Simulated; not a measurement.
**Magnetic state of ZnCu from several starts**

A self-consistent run ends on one state, which hangs on the start. Several orders of ZnCu are therefore started and their energies compared.

Program: an electronic-structure code. Level of theory: PBEsol; plane-wave spin-polarised DFT, collinear, default PAW files, self-consistent single point. Results are calculated unless marked as measured.

### Step 1. The structure

The structure is cubic, space group Pm-3m (No. 221). Conventional cell: a = 2.945 Å, b = 2.945 Å, c = 2.945 Å, α = 90.00°, β = 90.00°, γ = 90.00°. Nearest to Zn lie 8 Cu at 2.55 Å. Nearest to Cu lie 8 Zn at 2.55 Å. Farther neighbours are not listed.

### Step 2. Start 1: ferro +

The first start has every moment pointing the same way.

Contents of input.yaml:

```yaml
crystal:
  lattice:
    - [2.945, 0.0, 0.0]
    - [0.0, 2.945, 0.0]
    - [0.0, 0.0, 2.945]
  atoms:
    - { symbol: Zn, position: [0.5, 0.5, 0.5] }
    - { symbol: Cu, position: [0.0, 0.0, 0.0], spin: 0.5 }
magnetization:
  spin_polarized: true
kpoints:
  mp_grid: { grid: [12, 12, 12] }
hamiltonian:
  xc: pbesol
scf:
  occupations: { method: fermi_dirac, width: 0.15 }
  lower_state_search: "off"
checkpoint:
  write: ground.run
  compress: false
  write_wavefunctions: false
  write_every: 100000
```

On the command line:

```bash
dft run input.yaml --threads 4 --pin off --max-ram 8192MiB --backend cpu --events-out ev --progress --plain --runs-dir out
```

Numbers of over 12 decimals in the logs are rounded to 6 here.

Log:

```text
Engine: dft, aarch64-unknown-linux-gnu
Pseudopotentials: kind: paw
Pseudopotential: Zn, paw, valence charge 12, recommended cutoff 420 eV (normal), Zn.paw
Pseudopotential: Cu, paw, valence charge 19, recommended cutoff 420 eV (normal), Cu.paw
Functional definition: PBEsol
  exchange = pbesol_x
  correlation = pbesol_c
Crystal: 2 atoms, lattice volume = 25.542 Å³
Basis set: ecut = 420 eV, 485 PW (Γ)
Bands: 20, of which v1, the nominal top of the filled ones, is band 16 counted from 1 (15 counted from 0)
Symmetry: 48 space group operations
Space group: Pm-3m (ITA 221), of the structure as read, at distance tolerance 2.9e-5 Å
Magnetic group: BNS 221.92 (UNI 1594), of the structure as read, at distance tolerance 2.9e-5 Å
k-points: 84 of 1728
Non-local potential: Zn, projectors of the file, l = 0: 2, l = 1: 2, l = 2: 3, l = 3: 1
Non-local potential: Cu, projectors of the file, l = 0: 3, l = 1: 2, l = 2: 3, l = 3: 1
PAW form: soft (Blöchl's): semilocal exchange-correlation on the pseudo side does not see the compensation charge
PAW frozen core: Zn, regenerated for the run's functional, and the local potential with it (the file was generated under x = pbe(κ = 0.804, μ = 0.219515), c = pbe(β = 0.066725))
PAW frozen core: Cu, regenerated for the run's functional, and the local potential with it (the file was generated under x = pbe(κ = 0.804, μ = 0.219515), c = pbe(β = 0.066725))
PAW one-centre angular grid: Zn, 590 points (default); XC on 64 Gauss nodes
PAW one-centre angular grid: Cu, 590 points (default); XC on 64 Gauss nodes
Initial density: superposition of atomic densities (chi_scale 0.1, normalization cell)
Starting moments: Σ|m| = 0.5 μB on 1 of 2 sites
Initial wavefunctions: pseudopotential atomic-orbital guess
Functional: x = pbesol(κ = 0.804, μ = 0.123457), c = pbesol(β = 0.046)
SCF iter   1: F=—  HF=-9871.178431 eV  |F-HF|=—  |Δ(HF+E_count)|=         —  Δρ=1.44e-1 (↑1.44e-1 ↓7.98e-2)  dr2=8.41e0  dr2_m=2.72e-1  M=0.108 μB ∫|m|=0.149 μB  β_m=0.30  ethr=3.10e-3  ⟨swp⟩=4.8  Hψ=13867  notcnv=0
preconditioner: auto → none  [metal: Δε(μ)=0.024 eV  Ē_g=11.826 eV  σ=0.150 eV  W_gap=0.04  n_scr=6 (ndim 8)  ℏωp=35.2 eV  f_vac=0.000  D(μ)=0.74/eV (n_scr^D=6)  sad-step TF]
SCF iter   2: F=—  HF=-9870.175907 eV  |F-HF|=—  |Δ(HF+E_count)|=    1.00e0  Δρ=4.09e-2 (↑3.53e-2 ↓4.09e-2)  dr2=3.18e-1  dr2_m=2.46e-1  M=0.039 μB ∫|m|=0.065 μB  β_m=0.30  ethr=3.10e-3  ⟨swp⟩=2.6  Hψ=8220  notcnv=0  defer=7
SCF iter   3: F=—  HF=-9869.992564 eV  |F-HF|=—  |Δ(HF+E_count)|=   1.83e-1  Δρ=4.50e-2 (↑4.50e-2 ↓1.12e-2)  dr2=4.55e-1  dr2_m=1.28e-1  M=0.035 μB ∫|m|=0.058 μB  β_m=0.30  ethr=1.03e-3  ⟨swp⟩=3.0  Hψ=8014  notcnv=0  defer=10
SCF iter   4: F=—  HF=-9869.890376 eV  |F-HF|=—  |Δ(HF+E_count)|=   1.02e-1  Δρ=2.50e-2 (↑2.50e-2 ↓1.35e-2)  dr2=7.11e-2  dr2_m=7.70e-2  M=0.023 μB ∫|m|=0.042 μB  β_m=0.30  ethr=1.03e-3  ⟨swp⟩=1.9  Hψ=5120  notcnv=0  defer=9
SCF iter   5: F=—  HF=-9869.867642 eV  |F-HF|=—  |Δ(HF+E_count)|=   2.27e-2  Δρ=1.98e-2 (↑8.35e-3 ↓1.98e-2)  dr2=1.98e-2  dr2_m=4.54e-2  M=0.014 μB ∫|m|=0.030 μB  β_m=0.30  ethr=2.29e-4  ⟨swp⟩=2.2  Hψ=5191  notcnv=0  defer=9
SCF iter   6: F=—  HF=-9869.878408 eV  |F-HF|=—  |Δ(HF+E_count)|=   1.08e-2  Δρ=1.52e-2 (↑5.79e-3 ↓1.52e-2)  dr2=1.45e-2  dr2_m=2.55e-2  M=0.010 μB ∫|m|=0.023 μB  β_m=0.30  ethr=6.40e-5  ⟨swp⟩=1.0  Hψ=4707  notcnv=0  defer=8
Mixer restart at iter 6: flushing history
spin-set hold released at iteration 6 (site moments contracting): the magnetisation degrees of freedom join the quasi-Newton model from the next iteration; the mixer history was flushed
SCF iter   7: F=—  HF=-9869.881680 eV  |F-HF|=—  |Δ(HF+E_count)|=   3.27e-3  Δρ=8.04e-3 (↑8.04e-3 ↓7.61e-3)  dr2=6.52e-4  dr2_m=1.41e-2  M=0.008 μB ∫|m|=0.018 μB  β_m=0.49  ethr=4.67e-5  ⟨swp⟩=2.0  Hψ=4135  notcnv=0  defer=8
SCF iter   8: F=—  HF=-9869.892377 eV  |F-HF|=—  |Δ(HF+E_count)|=   1.07e-2  Δρ=1.23e-2 (↑4.56e-3 ↓1.23e-2)  dr2=4.52e-2  dr2_m=3.65e-3  M=0.003 μB ∫|m|=0.009 μB  β_m=0.49  ethr=2.10e-6  ⟨swp⟩=2.5  Hψ=6751  notcnv=0  defer=8
SCF iter   9: F=—  HF=-9869.885285 eV  |F-HF|=—  |Δ(HF+E_count)|=   7.09e-3  Δρ=3.19e-4 (↑3.19e-4 ↓1.39e-4)  dr2=1.49e-5  dr2_m=1.06e-5  M=-0.000 μB ∫|m|=0.002 μB  β_m=0.75  ethr=2.10e-6  ⟨swp⟩=2.1  Hψ=7628  notcnv=0  defer=8
SCF iter  10: F=—  HF=-9869.885304 eV  |F-HF|=—  |Δ(HF+E_count)|=   1.93e-5  Δρ=3.01e-4 (↑3.01e-4 ↓1.77e-4)  dr2=3.24e-5  dr2_m=1.28e-6  M=-0.000 μB ∫|m|=0.001 μB  β_m=0.87  ethr=4.80e-8  ⟨swp⟩=2.2  Hψ=5772  notcnv=0  defer=8
SCF iter  11: F=—  HF=-9869.885316 eV  |F-HF|=—  |Δ(HF+E_count)|=   1.17e-5  Δρ=2.35e-4 (↑2.35e-4 ↓2.35e-4)  dr2=3.35e-5  dr2_m=1.18e-7  M=-0.000 μB ∫|m|=0.000 μB  β_m=0.62  ethr=4.80e-8  ⟨swp⟩=2.1  Hψ=5417  notcnv=0  defer=8
iter 12 did not close the SCF: its close was put off for a magnetic moment that had not settled (scf_convergence_deferred on its scf_iter line)
SCF iter  12: F=-9869.885300 eV  HF=-9869.885300 eV  |F-HF|=2.36e-8  |Δ(HF+E_count)|=   1.60e-5  Δρ=1.32e-5 (↑1.32e-5 ↓9.63e-6)  dr2=5.08e-8  dr2_m=4.58e-9  M=-0.000 μB ∫|m|=0.000 μB  β_m=0.78  ethr=3.23e-10  ⟨swp⟩=2.6  Hψ=11839  notcnv=0
iter 13 did not close the SCF: its close was put off for a magnetic moment that had not settled (scf_convergence_deferred on its scf_iter line)
SCF iter  13: F=-9869.885300 eV  HF=-9869.885300 eV  |F-HF|=3.04e-10  |Δ(HF+E_count)|=   3.42e-9  Δρ=1.29e-6 (↑1.23e-6 ↓1.29e-6)  dr2=2.10e-10  dr2_m=2.83e-10  M=-0.000 μB ∫|m|=0.000 μB  β_m=0.79  ethr=1.64e-10  ⟨swp⟩=1.1  Hψ=8344  notcnv=0
SCF iter  14: F=-9869.885300 eV  HF=-9869.885300 eV  |F-HF|=2.91e-11  |Δ(HF+E_count)|=  2.02e-10  Δρ=3.81e-7 (↑3.26e-7 ↓3.81e-7)  dr2=7.53e-12  dr2_m=2.61e-11  M=-0.000 μB ∫|m|=0.000 μB  ethr=1.00e-12  ⟨swp⟩=1.7  Hψ=10022  notcnv=0
WARN: the starting moments were not kept: the SCF closed with an absolute magnetisation of 4.9e-6 μB, where they sum to 0.5 μB in size (1 site). That is at most 0.1 of that sum. Measured as dr2_m measures the in/out step, that magnetisation stands 7.3e-12 eV from none, at or under the dr2_threshold of 1.0e-7 eV: it is no larger than a step whose dr2_m would equal this threshold. The system may hold no moment; this SC [...]
SCF 1 converged in 14 iterations: F = -9869.885300 eV  dr2 = 7.53e-12
  greatest PAW one-centre occupation: 1.000 electrons in one spin orbital (limit 2), on the Cu atom at site 1 (counted from 0), in its partial waves of l = 0
SCF converged after 14 iterations
Magnetization: -0.0000 μB (15.5000 up, 15.5000 down)
Absolute magnetization: 0.0000 μB (∫|ρ↑−ρ↓|, with the PAW one-centre terms)
Spin contamination: 0.0000 ħ² per cell (⟨S²⟩ above its minimum at these occupations)
Per-site moments (μB) at R_I (Å): [(-1.3921996919661736e-7, 1.052058), (6.277874142488885e-8, 1.052058)]
Free energy (F): -9869.885300 eV
Harris-Foulkes:  -9869.885300 eV  (|F-HF|=2.91e-11)
Internal energy: -9869.845464 eV  (E = F + TS)
E sigma→0 (E₀):  -9869.865382 eV
Entropy (-TS):   -0.039836 eV (-19.918 meV/atom)
Fermi energy:    14.312773 eV
--- Per-component energies (eV) ---
  E_band       = -321.578248
  E_kinetic    = 431.912326
  E_local      = -5792.205699  (includes V_loc(G=0)·N_el)
  E_nonlocal   = 1004.265286
  E_hartree    = 2522.863349
  E_xc         = -225.707010
  E_vxc        = -169.185288  (∫ρ·V_xc dr)
  E_paw        = -3415.029519  (= ΣΔE_a)
  E_vpaw       = -842.091384  (= ΣTr[D̂ρ^β])
  E_aug_tail   = -0.000046  (compensation charges beyond the density's cutoff)
  E_ewald      = -4396.947710
  E_core_change = 1.003557  (= ΣΔE_core)
  E_smearing   = -0.039836  (= −TS)
  E_closure    = -0.000000  (closes the sum)
  Σ components = -9869.885300   (vs F -9869.885300, Δ=0.00e0)
```

It took 2 s on 4 threads of Arm Neoverse V1, shared host; peak memory 0.34 GiB; 7.2 s of CPU time.

The site moment vanishes on all atoms.

The run ends non-magnetic by the rule used here (no moment over 0.15 μB; the largest is 0.000).

### Step 3. Start 2: antiferro q=(1/2,1/2,1/2) +−

Wavevectors q are in fractions of the reciprocal vectors of the first cell as typed.

Now an order with opposed moments, at the same cutoff and smearing.

The cell is doubled to 4 atoms to hold this order.

input.yaml, the sections that differ from step 2:

```yaml
crystal:
  lattice:
    - [5.89, 0.0, 0.0]
    - [2.945, 2.945, 0.0]
    - [2.945, 0.0, 2.945]
  atoms:
    - { symbol: Zn, position: [0.75, 0.5, 0.5] }
    - { symbol: Zn, position: [0.25, 0.5, 0.5] }
    - { symbol: Cu, position: [0.0, 0.0, 0.0], spin: 0.5 }
    - { symbol: Cu, position: [0.5, 0.0, 0.0], spin: -0.5 }
kpoints:
  mp_grid: { grid: [6, 12, 12] }
# magnetization, hamiltonian, scf, checkpoint: as in step 2
```

Log:

```text
band count auto-derived: 39 (N_el = 62.0; filled up to band 31; 38 by the electrons, moments and atoms)
[...]
Crystal: 4 atoms, lattice volume = 51.084 Å³
Basis set: ecut = 420 eV, 965 PW (Γ)
Bands: 39, of which v1, the nominal top of the filled ones, is band 31 counted from 1 (30 counted from 0)
[... 1 set-up line left out ...]
[...]
k-points: 44 of 864
[...]
Starting moments: Σ|m| = 1 μB on 2 of 4 sites
Starting magnetic order: antiferromagnet; a translation exchanges its spin sublattices: spin-degenerate at every k-point
[...]
SCF iter   1: F=—  HF=-19742.357360 eV  |F-HF|=—  |Δ(HF+E_count)|=         —  Δρ=1.16e-1 (↑1.16e-1 ↓1.16e-1)  dr2=1.68e1  dr2_m=5.46e-1  M=0.000 μB ∫|m|=0.272 μB  β_m=0.30  ethr=3.10e-3  ⟨swp⟩=5.8  Hψ=6196  notcnv=0  defer=6
[...]
spin=Collinear: Kerker preconditioning applied to the charge; magnetization (m = ρ↑ − ρ↓) channel mixes plain (no charge-response kernel on spin).
SCF iter   2: F=—  HF=-19740.355671 eV  |F-HF|=—  |Δ(HF+E_count)|=    2.00e0  Δρ=3.79e-2 (↑3.79e-2 ↓3.79e-2)  dr2=6.38e-1  dr2_m=4.82e-1  M=0.000 μB ∫|m|=0.129 μB  β_m=0.30  ethr=3.10e-3  ⟨swp⟩=2.8  Hψ=3825  notcnv=0  defer=50
[...]
SCF iter  14: F=-19739.770580 eV  HF=-19739.770580 eV  |F-HF|=1.57e-8  |Δ(HF+E_count)|=   1.56e-9  Δρ=2.41e-6 (↑2.41e-6 ↓2.41e-6)  dr2=1.26e-8  dr2_m=1.74e-11  M=0.000 μB ∫|m|=0.000 μB  ethr=1.61e-10  ⟨swp⟩=2.8  Hψ=3558  notcnv=0
[...]
SCF 1 converged in 14 iterations: F = -19739.770580 eV  dr2 = 1.26e-8
[...]
SCF converged after 14 iterations
Magnetization: 0.0000 μB (31.0000 up, 31.0000 down)
Absolute magnetization: 0.0000 μB (∫|ρ↑−ρ↓|, with the PAW one-centre terms)
[...]
Per-site moments (μB) at R_I (Å): [(5.0976884620156514e-17, 1.052058), (-5.0976884620156496e-17, 1.052058), (1.2703344554149117e-7, 1.052058), (-1.2703344554149117e-7, 1.052058)]
Free energy (F): -19739.770580 eV
[...]
Internal energy: -19739.690908 eV  (E = F + TS)
E sigma→0 (E₀):  -19739.730744 eV
Entropy (-TS):   -0.079671 eV (-19.918 meV/atom)
Fermi energy:    14.312781 eV
[...]
```

Run time: 2.1 s. Hardware: 4 threads; peak memory 0.44 GiB; 7.5 s of CPU time.

The site moment vanishes on all atoms.

The run ends non-magnetic by the rule used here (no moment over 0.15 μB; the largest is 0.000).

### Step 4. Summary of results

| Quantity | Value |
| --- | --- |
| lowest state found | non-magnetic |
| starts that kept a moment | 0 of 2 |

What this shows: None of the 2 starts keeps a moment, so these runs find no magnetism at this level; orders in larger cells may still exist. The runs' energies spread over 0.0051 meV an atom.

What this leaves open: Only free energies at a smearing of 0.15 eV are compared; with states at the Fermi level the differences shift at zero width. Only the starts of this study were tried, which is no proof of the ground state: further patterns and wavevectors are not in the ranking. The cell is a database entry; whether it is the phase that this substance takes at low temperature was not checked, so the results belong to this structure alone. The program's own search for lower states was off in the run that this rests on.

[Logs and program files are shortened in this print: banners, set-up blocks, solver, clock and traceback lines can be left out without a mark of their own.]

[Logs are printed without paths, hosts, clocks, repeated set-up lines and the standing remarks that a program may print on its own settings, such as how far it seeks lower states.]

[Hosts, paths, dates, database ids (printed as entryN), source tags and the programs' standing remarks are cut or masked in the printed files.]

[Where a cell is said to come from a database of computed structures, the database is the Materials Project.]
